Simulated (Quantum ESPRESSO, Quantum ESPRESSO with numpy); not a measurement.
## What limits the mobility in BP

Aim: how strongly do carriers in BP couple to the lattice, and what mobility can be expected?

Main program and level: Quantum ESPRESSO 7.5; DFT LDA, scalar-relativistic, plane waves, GBRV ultrasoft pseudopotentials.

### 1. The structure

It takes space group F-43m (No. 216, cubic). Conventional cell: a = 4.538 Å, b = 4.538 Å, c = 4.538 Å, α = 90.00°, β = 90.00°, γ = 90.00°. Nearest to B lie 4 P at 1.97 Å. Nearest to P lie 4 B at 1.97 Å. Farther neighbours are not listed.

As a file:

```cif
data_structure
_symmetry_space_group_name_H-M 'P 1'
_symmetry_Int_Tables_number 1
_cell_length_a 3.2089
_cell_length_b 3.2089
_cell_length_c 3.2089
_cell_angle_alpha 60.000
_cell_angle_beta 60.000
_cell_angle_gamma 60.000
_cell_volume 23.36
loop_
_atom_site_label
_atom_site_type_symbol
_atom_site_fract_x
_atom_site_fract_y
_atom_site_fract_z
_atom_site_occupancy
B1 B 0.00000 0.00000 0.00000 1
P2 P 0.25000 0.25000 0.25000 1
```

### 2. Ground state

The self-consistent density of the unstrained cell, on which its band runs build.

scf.in reads:

```
 &control
    calculation='scf',
    prefix='x',
    outdir='./tmp',
    pseudo_dir='./pseudo',
    tprnfor=.true.,
    tstress=.true.,
 /
 &system
    ibrav=0,
    nat=2,
    ntyp=2,
    ecutwfc=40.0,
    ecutrho=240.0,
    occupations='fixed',
    nbnd=6,
 /
 &electrons
    conv_thr=1.0d-12,
    mixing_beta=0.7,
    electron_maxstep=100,
 /
ATOMIC_SPECIES
 B      10.8100  B.upf
 P      30.9738  P.upf
CELL_PARAMETERS angstrom
     0.000000000    2.269000000    2.269000000
     2.269000000    0.000000000    2.269000000
     2.269000000    2.269000000    0.000000000
ATOMIC_POSITIONS crystal
 B      0.000000000   0.000000000   0.000000000
 P      0.250000000   0.250000000   0.250000000
K_POINTS automatic
 10 10 10 0 0 0
```

Launch:

```
$ OMP_NUM_THREADS=1 mpirun -n 4 pw.x -nk 4 -in scf.in > scf.out
```

The program printed:

```text
Program PWSCF v.7.5

     This program is part of the open-source Quantum ESPRESSO suite
     for quantum simulation of materials; please cite
         "P. Giannozzi et al., J. Phys.:Condens. Matter 21 395502 (2009);
         "P. Giannozzi et al., J. Phys.:Condens. Matter 29 465901 (2017);
         "P. Giannozzi et al., J. Chem. Phys. 152 154105 (2020);
     in publications or presentations arising from this work. More details at

     Message from routine setup:
[...]
Total force =     0.000000     Total SCF correction =     0.000000

     Computing stress (Cartesian axis) and pressure

          total   stress  (Ry/bohr**3)                   (kbar)     P=      -49.32
[...]
0.00000000  -0.00033527   0.00000000            0.00      -49.32        0.00
   0.00000000   0.00000000  -0.00033527            0.00        0.00      -49.32

     Writing all to output data dir ./tmp/x.save/ :
     XML data file, charge density, pseudopotentials, collected wavefunctions

   JOB DONE.
[key lines of the parts left out:]
!    total energy              =     -22.00961529 Ry
convergence has been achieved in  15 iterations
```

It took 2.3 s on 4 MPI ranks of Arm Neoverse V2, shared host; peak memory 0.08 GiB; 8.7 s of CPU time.

This step gave:

```yaml
free_energy: -299.4561 eV
energy_per_atom: -149.7280 eV
volume_per_atom: 11.68 Å³
pressure: -4.932 GPa
gap_on_the_ground_state_mesh: 1.185 eV
```

At this level the gap is 1.19 eV on the k-mesh of the self-consistent run, which can miss the band edges.

### 3. Curvature at the band edges

The curvature is taken from levels at small steps around each extremum, in 13 directions and at two step lengths.

bands.in reads:

```
 &control
  verbosity = 'high'
    calculation='bands',
    prefix='x',
    outdir='./tmp',
    pseudo_dir='./pseudo',
 /
 &system
  nbnd = 12
    ibrav=0,
    nat=2,
    ntyp=2,
    ecutwfc=40.0,
    ecutrho=240.0,
    occupations='fixed',
 /
 &electrons
  diago_full_acc = .true.
  diago_thr_init = 1.0d-9
    conv_thr=1.0d-12,
    mixing_beta=0.7,
    electron_maxstep=100,
 /
ATOMIC_SPECIES
 B      10.8100  B.upf
 P      30.9738  P.upf
CELL_PARAMETERS angstrom
     0.000000000    2.269000000    2.269000000
     2.269000000    0.000000000    2.269000000
     2.269000000    2.269000000    0.000000000
ATOMIC_POSITIONS crystal
 B      0.000000000   0.000000000   0.000000000
 P      0.250000000   0.250000000   0.250000000
K_POINTS crystal
 106
   0.000000000  0.412558496  0.412558496 1
   0.000000000  0.427003399  0.427003399 1
   0.014444903  0.412558496  0.427003399 1
   0.014444903  0.427003399  0.412558496 1
   0.010214089  0.422772585  0.432986673 1
  -0.010214089  0.422772585  0.412558496 1
   0.010214089  0.432986673  0.422772585 1
  -0.010214089  0.412558496  0.422772585 1
      [... 98 more points cut here ...]
```

Launch:

```
$ OMP_NUM_THREADS=1 mpirun -n 4 pw.x -nk 4 -in bands.in > bands.out
```

The program printed:

```text
[banner, memory and clock lines left out]
Program PWSCF v.7.5

     Atomic positions and unit cell read from directory:
     ./tmp/x.save/

     Message from routine setup:
     using ibrav=0 with symmetry is DISCOURAGED, use correct ibrav instead

     G-vector sticks info

     bravais-lattice index     =            0
     lattice parameter (alat)  =       6.0638  a.u.
     unit-cell volume          =     157.6631 (a.u.)^3
     number of atoms/cell      =            2
     number of atomic types    =            2
     number of electrons       =         8.00
[...]
23.6804  25.0003  27.1270  27.4485

          k = 0.5834 0.0204-0.0000 (   675 PWs)   bands (ev):

    -2.5531   1.7263   5.0613   5.0691  10.2221  11.1690  20.0538  20.0958
    23.5368  24.8166  26.9234  27.7184

          k = 0.5834-0.0000 0.0204 (   675 PWs)   bands (ev):

    -2.5531   1.7263   5.0613   5.0691  10.2221  11.1690  20.0538  20.0958
    23.5368  24.8166  26.9234  27.7184

     [... levels at further points cut ...]
          k = 0.0088-0.0088-0.0088 (   645 PWs)   bands (ev):

    -6.3838   8.9877   9.0082   9.0082  12.3946  12.3946  12.3991  16.3798
    20.2857  21.0445  21.0445  24.5334

     XML data file, pseudopotentials, collected wavefunctions
```

Run time: 5.9 s. Hardware: 4 MPI ranks; peak memory 0.09 GiB; 23 s of CPU time.

Numbers from this step:

```
gap                             : 1.181 eV
least direct gap at the extrema : 3.374 eV
```

Principal masses from central differences at 0.008 and 0.03 1/Å; none where several bands meet, where no mass tensor could be fitted or where the gap at the point is too small for a parabola; 0.04 and 0.08 1/Å away from Γ, extrapolated to zero step, since the plane-wave count jumps with k. Band extrema:

```
      band     point  k1      k2      k3  valleys in the zone  degeneracy  E - E_VBM (eV)  direct gap there (eV)  m1 (m_e)  m2 (m_e)  m3 (m_e)  DOS mass of one valley (m_e)  conductivity mass (m_e)  non-parabolicity (1/eV)
conduction  Γ-X 0.83   0  0.4126  0.4126                    6           1           1.181                  5.116     0.224     0.224      1.22                         0.395                    0.308                        -
   valence         Γ   0       0       0                    1           3               0                  3.374         -         -         -                             -                        -                        -
```

The refined gap is 1.181 eV, 4 meV under the value on the ground-state mesh, which misses an extremum. The valence top is threefold here, which spin–orbit coupling would split.

### 4. Deformation potentials

Levels of different cells share no zero. Differences between bands need none; single edges are taken against the potential at the nuclei.

This step: DFT LDA, scalar-relativistic, plane waves, GBRV ultrasoft pseudopotentials (Quantum ESPRESSO with numpy post-processing).

Numbers from this step:

* bulk modulus: 156.6 GPa
* conduction volume potential: 3.45 eV, from the electrostatic potential at the nuclei
* valence volume potential: 2.231 eV, from the electrostatic potential at the nuclei
* C11: 333.6 GPa
* C12: 67.7 GPa
* C44: 183 GPa
* shear deformation potential b: -3.247 eV (Bir-Pikus, valence band at Γ)
* shear deformation potential d: -4.677 eV (Bir-Pikus, valence band at Γ)
* Ξu of the Δ valleys: 12.85 eV, Herring-Vogt Xi_u of that conduction valley
* effective acoustic potentials: 8.78, 7.36 eV, electrons and holes, as the scattering model takes them: the volume part, with a shear part where a uniaxial potential or b and d were obtained; below cubic symmetry the r.m.s. over the strain directions that were run, each counted once
* volume deformation potential of the gap: 1.218 eV, dE_gap/dlnV
* pressure coefficient of the gap: -7.8 meV/GPa

Central differences at +-0.01; hydro per unit volume strain; trig: xy = yz = xz; mean over a degenerate set; potential at the nuclei: smooth potential under a Gaussian of 0.2 Å, mean over atoms; neither reference gives absolute potentials. Deformation, by row:

```
strain        band     point  kx (Å⁻¹)  ky (Å⁻¹)  kz (Å⁻¹)  dE/d(strain), from the electrostatic potential at the nuclei (eV)  the same from the deepest semicore band (eV)  lowest branch less the mean (eV)  highest branch less the mean (eV)
 hydro  conduction  Γ-X 0.83     1.142         0         0                                                               3.45                                             -                                 -                                  -
 hydro     valence         Γ         0         0         0                                                              2.231                                             -                                 0                                  0
    zz  conduction  Γ-X 0.83     1.142         0         0                                                             -0.834                                             -                                 -                                  -
    zz  conduction  Γ-X 0.83         0         0     1.142                                                              12.02                                             -                                 -                                  -
    zz     valence         Γ         0         0         0                                                              2.231                                             -                            -6.494                              3.247
  trig  conduction  Γ-X 0.83     1.142         0         0                                                              0.214                                             -                                 -                                  -
  trig     valence         Γ         0         0         0                                                                  0                                             -                             -16.2                                8.1
```

One per cent more volume, by uniform scaling, moves the gap of 1.18 eV by +12 meV.

### 5. Zone-centre phonons and dielectric response

Polar scattering is set by the two dielectric constants and the longitudinal optical modes, which linear response at the zone centre gives.

This step: DFT LDA, scalar-relativistic, plane waves, GBRV ultrasoft pseudopotentials (Quantum ESPRESSO 7.5).

ph.in reads:

```
phonons
 &inputph
    prefix='x',
    outdir='./tmp',
    fildyn='g.dyn',
    tr2_ph=1.0d-16,
    epsil=.true.,
 /
0.000000000 0.000000000 0.000000000
```

scf.in is that of step 2.

Launch:

```
$ OMP_NUM_THREADS=1 mpirun -n 4 ph.x -nk 4 -in ph.in > ph.out
```

The program printed:

```text
[banner, memory and clock lines left out]
Program PHONON v.7.5

     ./tmp/x.save/

     IMPORTANT: XC functional enforced from input :
     Exchange-correlation= PZ
                           (   1   1   0   0   0   0   0)
     Any further DFT definition will be discarded
     Please, verify this is what you really want

     G-vector sticks info

     Reading collected, re-writing distributed wavefunctions in ./tmp/

     Number and degeneracy of irreps per q-point
       N         xq(1)         xq(2)         xq(3)   N irreps
[...]
freq (    1) =      -0.270862 [THz] =      -9.034970 [cm-1]
     freq (    2) =      -0.270862 [THz] =      -9.034970 [cm-1]
     freq (    3) =      -0.270862 [THz] =      -9.034970 [cm-1]
     freq (    4) =      23.866172 [THz] =     796.089806 [cm-1]
     freq (    5) =      23.866172 [THz] =     796.089806 [cm-1]
     freq (    6) =      23.866172 [THz] =     796.089806 [cm-1]
 **************************************************************************

     Mode symmetry, T_d (-43m)  point group:

     freq (   1-   3) =         -9.0  [cm-1]   --> T_2  G_15 P_4   I+R
     freq (   4-   6) =        796.1  [cm-1]   --> T_2  G_15 P_4   I+R
```

The job ended after 14 s (4 MPI ranks; peak memory 0.23 GiB).

This step gave:

```
Γ frequencies : -9.03, -9.03, -9.03, 796.1, 796.1, 796.1 cm⁻¹ (negative: imaginary), no sum rule, no LO-TO term
Γ symmetry    : T_2 G_15 P_4 I+R, T_2 G_15 P_4 I+R, T_2 G_15 P_4 I+R, T_2 G_15 P_4 I+R, T_2 G_15 P_4 I+R, T_2 G_15 P_4 I+R
```

ε∞:

```
9.29 0.00 0.00
0.00 9.29 0.00
0.00 0.00 9.29
```

Born charge (rows field, columns displacement), before the sum rule (e), principal values of the symmetric part by kind of site:

```
atom  atoms with these values      low   middle     high     mean
  B1                        1  -0.5381  -0.5381  -0.5381  -0.5381
  P2                        1   0.5228   0.5228   0.5228   0.5228
```

In full for B1:

```
-0.5381  0.0000  0.0000
 0.0000 -0.5381  0.0000
 0.0000  0.0000 -0.5381
```

Normalised displacements of the dynamical-matrix file; no sum rule. The modes at Γ (shares of kinetic energy by element, %) (negative means imaginary):

```
mode  frequency (cm⁻¹)          symmetry  B %  P %
   1              -9.0  T_2 G_15 P_4 I+R   26   74
   2              -9.0  T_2 G_15 P_4 I+R   26   74
   3              -9.0  T_2 G_15 P_4 I+R   26   74
   4             796.1  T_2 G_15 P_4 I+R   74   26
   5             796.1  T_2 G_15 P_4 I+R   74   26
   6             796.1  T_2 G_15 P_4 I+R   74   26
```

Displacements in mode 6 (796.1 cm⁻¹), the largest set to 1:
```
B1  -0.10 -1.00  1.00
P2   0.03  0.35 -0.35
```

The three lowest modes stand at up to 9 cm⁻¹ in size, where pure translations would give zero.

### 6. Modes, infrared intensities and the static constant

The dynamical matrix is diagonalised with the sum rule, and the modes' dipoles give the ionic part of the static constant.

dynmat.in reads:

```
 &input
    fildyn='g.dyn',
    asr='simple',
    fileig='dynmat.eig',
    lperm=.true.,
 /
```

Launch:

```
$ dynmat.x -in dynmat.in > dynmat.out
```

The program printed:

```text
[banner, memory and clock lines left out]
Program DYNMAT v.7.5

     Reading Dynamical Matrix from file g.dyn
     ...Force constants read
     ...epsilon and Z* read
     A direction for q was not specified:TO-LO splitting will be absent

     Polarizability (A^3 units)
     multiply by 0.265668 for Clausius-Mossotti correction
        15.416957    0.000000    0.000000
         0.000000   15.416957   -0.000000
         0.000000   -0.000000   15.416957

     IR activities are in (D/A)^2/amu units

# mode   [cm-1]    [THz]      IR
    1      0.00    0.0000    0.0000
    2      0.00    0.0000    0.0000
    3      0.00    0.0000    0.0000
    4    796.20   23.8694    0.8102
    5    796.20   23.8694    0.8102
    6    796.20   23.8694    0.8102

Electronic dielectric permittivity tensor (relative, adimensional)
[...]
... with zone-center polar mode contributions
[...]
0.000000    9.408967    0.000000
         0.000000    0.000000    9.408967
```

It took 0.47 s on 1 thread; peak memory 0.23 GiB.

This step gave:

| Item | Value |
| --- | --- |
| frequencies | 0, 0, 0, 796.2, 796.2, 796.2 cm⁻¹ |

Unit eigenvectors of the mass-weighted matrix after the sum rule; no LO-TO term. Modes at Γ, with each element's share of the kinetic energy:

```
mode  frequency (cm⁻¹)          symmetry  B %  P %
   1               0.0  T_2 G_15 P_4 I+R   26   74
   2               0.0  T_2 G_15 P_4 I+R   26   74
   3               0.0  T_2 G_15 P_4 I+R   26   74
   4             796.2  T_2 G_15 P_4 I+R   74   26
   5             796.2  T_2 G_15 P_4 I+R   74   26
   6             796.2  T_2 G_15 P_4 I+R   74   26
```

Each mode apart, no LO-TO term. Infrared lines, with heights relative to the strongest:

```
position (cm⁻¹)  lines merged             label  IR intensity, relative
            796             3  T_2 G_15 P_4 I+R                     100
```

ε₀ (ions relaxed, fixed cell):

```
9.41 0.00 0.00
0.00 9.41 0.00
0.00 0.00 9.41
```

The highest mode in this list at Γ, 796.2 cm⁻¹, is mostly motion of B (74 % of the kinetic energy). The strongest infrared line lies at 796 cm⁻¹ (T_2 G_15 P_4 I+R).

### 7. Zone-centre modes with the field of longitudinal waves

dynmat.in reads:

```
 &input
    fildyn='g.dyn',
    asr='simple',
    fileig='dynmat.eig',
    q(1)=1.0,
    q(2)=0.0,
    q(3)=0.0,
 /
```

Launch:

```
$ dynmat.x -in dynmat.in > dynmat.out
```

The program printed:

```text
[banner, memory and clock lines left out]
Program DYNMAT v.7.5

     Reading Dynamical Matrix from file g.dyn
     ...Force constants read
     ...epsilon and Z* read

     Polarizability (A^3 units)
     multiply by 0.265668 for Clausius-Mossotti correction
        15.416957    0.000000    0.000000
         0.000000   15.416957   -0.000000
         0.000000   -0.000000   15.416957

     IR activities are in (D/A)^2/amu units

# mode   [cm-1]    [THz]      IR
    1      0.00    0.0000    0.0000
    2      0.00    0.0000    0.0000
    3      0.00    0.0000    0.0000
    4    796.20   23.8694    0.8102
    5    796.20   23.8694    0.8102
    6    801.18   24.0188    0.8102
```

It took 0.47 s on 1 thread; peak memory 0.23 GiB.

This step gave:

```yaml
frequencies: 0, 0, 0, 796.2, 796.2, 801.2 cm⁻¹
```

(Part 1 of 2 ends here.)

[Launcher and loader lines and one remark on files are left out of these logs.]

[Logs are printed without paths, hosts, clocks, repeated set-up lines and the standing remarks that a program may print on its own settings, such as how far it seeks lower states.]

[Hosts, paths, dates, database ids (printed as entryN), source tags and the programs' standing remarks are cut or masked in the printed files.]
